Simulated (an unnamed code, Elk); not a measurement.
# LuTlTeSe (model structure): what the settings do to the optical spectrum

Settings are changed, step by step, from a base run on LuTlTeSe (model structure). The cell was made here by substitution or stacking, whether or not such a phase is known. It was built so: 1 of the 2 Te atoms of the cell replaced by Se in the R-3m structure of LuTlTe2. The cell is first relaxed with the unnamed code.

Calculated with Elk 11.2.3 (patched build); DFT, PBE, all-electron APW+lo, Dirac cores, scalar-relativistic bands, independent-particle optical response without local fields.

### Step 1. Starting point

Symmetry: R3m, No. 160, trigonal system. Conventional cell: a = 4.258 Å, b = 4.258 Å, c = 23.748 Å, α = 90.00°, β = 90.00°, γ = 120.00°. Tl has 3 Te at 3.37 Å and 3 Se at 3.37 Å nearest. Lu has 3 Se at 2.96 Å and 3 Te at 2.96 Å nearest. Nearest to Te lie 3 Lu at 2.96 Å and 3 Tl at 3.37 Å. Nearest to Se lie 3 Lu at 2.96 Å and 3 Tl at 3.37 Å. 1 of the 2 Te atoms of the cell replaced by Se in the R-3m structure of LuTlTe2. Farther neighbours and most contacts between anions are not listed.

### Step 2. Relaxation

Spectra hang on bond lengths, so the cell is first brought to its minimum.

This step: DFT, PBE, plane-wave PAW, default files, scalar-relativistic, relaxation (unnamed code).

File input.yaml:

```yaml
crystal:
  lattice:
    - [2.1292079718, 1.2292987973, 7.9160068797]
    - [-2.1292079718, 1.2292987973, 7.9160068797]
    - [0.0, -2.4585975896, 7.9160068805]
  atoms:
    - { symbol: Tl, position: [0.0, 0.0, 0.0] }
    - { symbol: Lu, position: [0.5, 0.5, 0.5] }
    - { symbol: Te, position: [0.76399679, 0.76399679, 0.76399679] }
    - { symbol: Se, position: [0.23600321, 0.23600321, 0.23600321] }
kpoints:
  mp_grid: { grid: [6, 6, 6] }
scf:
  occupations: { method: fermi_dirac, width: 0.05 }
hamiltonian:
  xc: pbe
output:
  forces: true
  stress: true
relax:
  f_tol: 0.02
  max_steps: 50
  cell: {}
```

Command:

```bash
dft run input.yaml --threads 4 --pin off --max-ram 8192MiB --backend cpu --events-out ev --progress --plain --runs-dir out
```

Numbers of over 12 decimals in the logs are rounded to 6 here.

The log of the run:

```text
[...]
cell:  # Å, volume = 125.4461 Å³
    - [2.125733, 1.227292, 8.013997]
    - [-2.125733, 1.227292, 8.013997]
    - [2.970212777096618e-19, -2.454585, 8.013997]
  atoms:
    - { symbol: Tl, position: [-0.0020574, -0.0020574, -0.0020574] }
    - { symbol: Lu, position: [0.505658, 0.505658, 0.505658] }
    - { symbol: Te, position: [0.763725, 0.763725, 0.763725] }
    - { symbol: Se, position: [0.232674, 0.232674, 0.232674] }
[key lines of the parts left out:]
SCF converged after 7 iterations
Free energy (F): -38630.211231 eV
Fermi energy:    9.743398 eV
P = ⅓ Tr σ = -0.0053 GPa (-0.053 kbar)
```

It took 60 s on 4 threads of Arm Neoverse N1, shared host; peak memory 0.56 GiB.

The steps of the relaxation:

```tsv
step	energy less that of the first step (eV)	largest force component (eV/Å)	pressure (GPa)	volume (Å³)
1	0.0000	1.5060	0.42	124.32
2	-0.1133	0.6324	-0.16	125.17
3	-0.1405	0.0432	-0.01	125.16
4	-0.1422	0.0486	0.03	125.09
5	-0.1426	0.0284	-0.06	125.68
6	-0.1428	0.0188	-0.01	125.45
7*	-0.1430	0.0187	-0.01	125.45
```

Relaxation steps marked * repeat the geometry before them on a plane-wave basis chosen anew for their cell, so energy and pressure can jump there.

Forces are held to the 6 operations that the run works with; a distortion that breaks them can't arise in this run.

```tsv
conventional cell, symmetrised	before	after	change
a (Å)	4.258	4.251	-0.2 %
b (Å)	4.258	4.251	-0.2 %
c (Å)	23.748	24.042	+1.2 %
volume (Å³/atom)	31.08	31.36	+0.9 %
```

The atoms that moved most (Å, as changes of fractional coordinates times the final cell):

```tsv
atom	dx	dy	dz	length
Lu2	0.000	0.000	0.136	0.136
Se4	0.000	0.000	-0.080	0.080
Tl1	0.000	0.000	-0.049	0.049
Te3	0.000	0.000	-0.007	0.007
```

The relaxed structure:

```xyz
4
Lattice="2.1257 1.2273 8.0140 -2.1257 1.2273 8.0140 0.0000 -2.4546 8.0140" Properties=species:S:1:pos:R:3 pbc="T T T"
Tl    0.0000    0.0000   -0.0495
Lu    0.0000    0.0000   12.1570
Te    0.0000    0.0000   18.3615
Se    0.0000    0.0000    5.5939
```

The relaxation ends with a largest force component of 0.019 eV/Å and a pressure of -0.01 GPa.

### Step 3. Ground state

First the ground state: is it a metal or has it a gap?

This step: DFT, PBE, all-electron APW+lo, Dirac cores, scalar-relativistic bands, ground state (Elk 11.2.3 (patched build)).

File elk.in:

```
tasks
  0
  120

xctype
  20

nempty
  14

lorbcnd
  .true.

rgkmax
  7.0

swidth
  0.0018375

maxscl
  100

epsengy
  1e-05

sppath
  './'

avec
  4.017052459174 2.319246321905 15.144260035930
  -4.017052459174 2.319246321905 15.144260035930
  0.000000000000 -4.638492634055 15.144260037424

atoms
  4
  'Tl.in'
  1
  0.997942604200 0.997942604200 0.997942604200   0.000 0.000 0.000
  'Lu.in'
  1
  0.505658083500 0.505658083500 0.505658083500   0.000 0.000 0.000
  'Te.in'
  1
  0.763725206100 0.763725206100 0.763725206100   0.000 0.000 0.000
  'Se.in'
  1
  0.232674106200 0.232674106200 0.232674106200   0.000 0.000 0.000

ngridk
  9 9 9
```

Command:

```bash
OMP_NUM_THREADS=4 elk
```

The log of the run:

```text
┌─────────────────────────┐
│ Elk code version 11.2.3 │
└─────────────────────────┘

All units are atomic (Hartree, Bohr, etc.)

┌─────────────────────────────────────────────────┐
│ Ground-state run starting from atomic densities │
└─────────────────────────────────────────────────┘

Lattice vectors :
   4.017052459       2.319246322       15.14426004
  -4.017052459       2.319246322       15.14426004
   0.000000000      -4.638492634       15.14426004

Reciprocal lattice vectors :
  0.7820641342      0.4515249384      0.1382962981
[...]
species : 1 (Tl)
[...]
species : 2 (Lu)
[...]
species : 3 (Te)
   atom 1                    :    50.06055561     (  0.4041176455E-03)
  species : 4 (Se)
   atom 1                    :    32.53973614     (  0.5839425040E-04)
 total in muffin-tins        :    231.1517040
 total calculated charge     :    237.9979217
 total charge                :    238.0000000
 error                       :   0.2078259616E-02

┌──────────────────────────────┐
│ Self-consistent loop stopped │
└──────────────────────────────┘

Warning : core states of species 3 leak from the muffin-tin :   0.4041176455E-03

Wrote STATE.OUT
[key lines of the parts left out:]
total energy                :     -44097.015998724
```

This step gave:

* total energy: -44097 Ha
* Fermi energy: 5.173 eV
* DOS at the Fermi level: 4.37e-5 states/eV/cell
* gap on the k-mesh: 0.9575 eV
* direct gap on the mesh: 1.760 eV

There is a gap, 0.96 eV on this mesh (points off the mesh can give less), so no carriers' term is needed.

### Step 4. Independent particles

The spectrum is a sum over vertical transitions between filled and empty bands at the fixed density, so many empty bands are needed.

This step: DFT, PBE, all-electron APW+lo, Dirac cores, scalar-relativistic bands, independent-particle optical response without local fields (Elk 11.2.3 (patched build)).

Edit elk.in of step 3 so:

```diff
@@ -1,4 +1,7 @@
 tasks
-  0
-  120
+  121
+
+optcomp
+  1 1
+  3 3
 
@@ -17,9 +20,7 @@
 swidth
-  0.0018375
+  0.0036749
 
-maxscl
-  100
-
-epsengy
-  1e-05
+wplot
+  400 100 0
+  0.0 0.80849
```

Command:

```bash
OMP_NUM_THREADS=4 elk
```

The log of the run:

```text
┌─────────────────────────────────┐
│ Elk code version 11.2.3 started │
└─────────────────────────────────┘

Info(readinput): the functional depends on the density's gradient
 muffin-tin radial points multiplied by    2.00000
 (not where nrmtscf is given)

┌────────────────────┐
│ Current task : 121 │
└────────────────────┘

Info(findsymcrys): atomic basis shift (lattice) :
  0.2057395800E-02  0.2057395800E-02  0.2057395800E-02
See GEOMETRY.OUT for new atomic positions

Info(dielectric):
 dielectric tensor written to EPSILON_ij.OUT
 optical conductivity written to SIGMA_ij.OUT
 for components
  i = 1, j = 1
  i = 3, j = 3

┌──────────────────┐
│ Elk code stopped │
└──────────────────┘
```

This step gave:

| Quantity | Value |
| --- | --- |
| electronic dielectric constant ε∞, mean over x, y and z (by symmetry where fewer were run) | 9.902 |
| main peak of Im epsilon, first axis | 2.679 eV |
| centre of weight of the strongest loss peak in the window | 16.58 eV |

Values under the direct gap are tails of Lorentzian lines. Table of Im ε by photon energy; read off at these points:

```tsv
photon energy (eV)	E ∥ x	E ∥ z
0.00	0	0
0.50	0.0667	0.0672
1.00	0.158	0.157
1.50	0.332	0.349
2.00	0.938	0.834
2.50	9.04	2.87
2.70	16.9	6.72
3.00	9.30	13.6
3.50	13.7	23.1
3.69	16.5	28.3
4.00	14.8	17.7
4.50	13.4	14.4
5.00	9.32	9.37
5.50	6.04	5.70
6.00	3.98	3.21
6.50	3.50	2.65
7.00	4.21	1.82
7.32	5.40	1.86
7.50	4.77	1.79
8.00	3.38	2.07
8.50	2.85	2.09
9.00	2.82	2.62
9.50	1.98	2.12
10.00	1.67	2.42
10.50	1.55	2.06
11.00	1.37	1.37
11.50	1.14	1.06
12.00	0.903	0.891
12.50	0.942	0.831
13.00	1.00	0.875
13.50	0.806	0.852
14.00	0.952	1.09
14.50	0.765	0.862
15.00	0.770	0.852
15.50	0.447	0.475
16.00	0.400	0.396
16.50	0.389	0.330
17.00	0.390	0.337
17.50	0.338	0.348
18.00	0.298	0.298
18.50	0.267	0.273
19.00	0.250	0.254
19.50	0.236	0.257
20.00	0.217	0.200
20.50	0.214	0.185
21.00	0.199	0.194
21.50	0.195	0.194
```

The most distinct maxima of the Im ε (E ∥ x) lie at 2.70, 3.69 and 7.32 eV, the highest at 2.70 eV. 

### Step 5. RPA with local fields

The induced potential is part of this response.

This step: DFT, PBE, all-electron APW+lo, Dirac cores, scalar-relativistic bands, RPA, optical limit (Elk 11.2.3 (patched build)).

Edit elk.in of step 4 so:

```diff
@@ -1,3 +1,9 @@
 tasks
-  121
+  320
+
+fxctype
+  1
+
+gmaxrf
+  2.2
```

Command:

```bash
OMP_NUM_THREADS=4 elk
```

The log of the run:

```text
┌─────────────────────────────────┐
│ Elk code version 11.2.3 started │
└─────────────────────────────────┘

Info(readinput): the functional depends on the density's gradient
 muffin-tin radial points multiplied by    2.00000
 (not where nrmtscf is given)

┌────────────────────┐
│ Current task : 320 │
└────────────────────┘

Info(findsymcrys): atomic basis shift (lattice) :
  0.2057395800E-02  0.2057395800E-02  0.2057395800E-02
See GEOMETRY.OUT for new atomic positions
```

The run was cut off at its time limit.

### Step 6. ALDA kernel

The adiabatic LDA kernel adds short-range exchange and correlation to the response; in crystals it binds no excitons.

This step: DFT, PBE, all-electron APW+lo, Dirac cores, scalar-relativistic bands, linear-response TDDFT with the ALDA kernel, optical limit (Elk 11.2.3 (patched build)).

Edit elk.in of step 5 so:

```diff
@@ -4,3 +4,3 @@
 fxctype
-  1
+  3
```

Command:

```bash
OMP_NUM_THREADS=4 elk
```

The log of the run:

```text
┌─────────────────────────────────┐
│ Elk code version 11.2.3 started │
└─────────────────────────────────┘

Info(readinput): the functional depends on the density's gradient
 muffin-tin radial points multiplied by    2.00000
 (not where nrmtscf is given)

Info(elk): several copies of Elk may be running in this path
(this could be intentional, or result from a previous crash,
 or arise from an incorrect MPI compilation)

┌────────────────────┐
│ Current task : 320 │
└────────────────────┘

Info(findsymcrys): atomic basis shift (lattice) :
  0.2057395800E-02  0.2057395800E-02  0.2057395800E-02
See GEOMETRY.OUT for new atomic positions
```

The run was cut off at its time limit.

### Step 7. Loss at finite momentum

At finite momentum transfer the loss function −Im 1/ε shows plasmons and single-particle transitions.

This step: DFT, PBE, all-electron APW+lo, Dirac cores, scalar-relativistic bands, RPA, finite momentum transfer (Elk 11.2.3 (patched build)).

Edit elk.in of step 6 so:

```diff
@@ -4,3 +4,3 @@
 fxctype
-  3
+  1
 
@@ -9,5 +9,4 @@
 
-optcomp
-  1 1
-  3 3
+vecql
+  0.222222222222 0.000000000000 0.000000000000
 
@@ -30,3 +29,3 @@
   400 100 0
-  0.0 0.80849
+  0.0 1.10248
```

Command:

```bash
OMP_NUM_THREADS=4 elk
```

The log of the run:

```text
┌─────────────────────────────────┐
│ Elk code version 11.2.3 started │
└─────────────────────────────────┘

Info(readinput): the functional depends on the density's gradient
 muffin-tin radial points multiplied by    2.00000
 (not where nrmtscf is given)

┌────────────────────┐
│ Current task : 320 │
└────────────────────┘

Info(findsymcrys): atomic basis shift (lattice) :
  0.2057395800E-02  0.2057395800E-02  0.2057395800E-02
See GEOMETRY.OUT for new atomic positions
```

The run was cut off at its time limit.

### Step 8. Summary of results

```
electronic dielectric constant ε∞, mean over x, y and z (by symmetry where fewer were run) (independent particles) : 9.90
main peak of Im epsilon, first axis                                                                                : 2.68 eV
centre of weight of the strongest loss peak in the window, first axis                                              : 16.6 eV
```

On the mesh the gap is 0.96 eV and the least direct gap 1.76 eV, so on this mesh the band edges lie at different points. Excitons and phonon-assisted transitions are missing, and so are local fields; PBE gaps are as a rule too small, which pulls the onset down and ε∞ up, while the missing spin-orbit coupling works the other way with such heavy atoms. Spin-orbit coupling is left out although heavy atoms are present. The sum runs over mesh points, so small or evenly spaced maxima can still be ripples of the mesh. Besides steps told in other documents, this task had 3 steps that ran out of time; those not told in a step above aren't shown.

[Machine, clock and banner lines and Python warnings are left out of the logs.]

[Logs are printed without paths, hosts, clocks, repeated set-up lines and the standing remarks that a program may print on its own settings, such as how far it seeks lower states.]

[Hosts, paths, dates, database ids (printed as entryN), source tags and the programs' standing remarks are cut or masked in the printed files.]
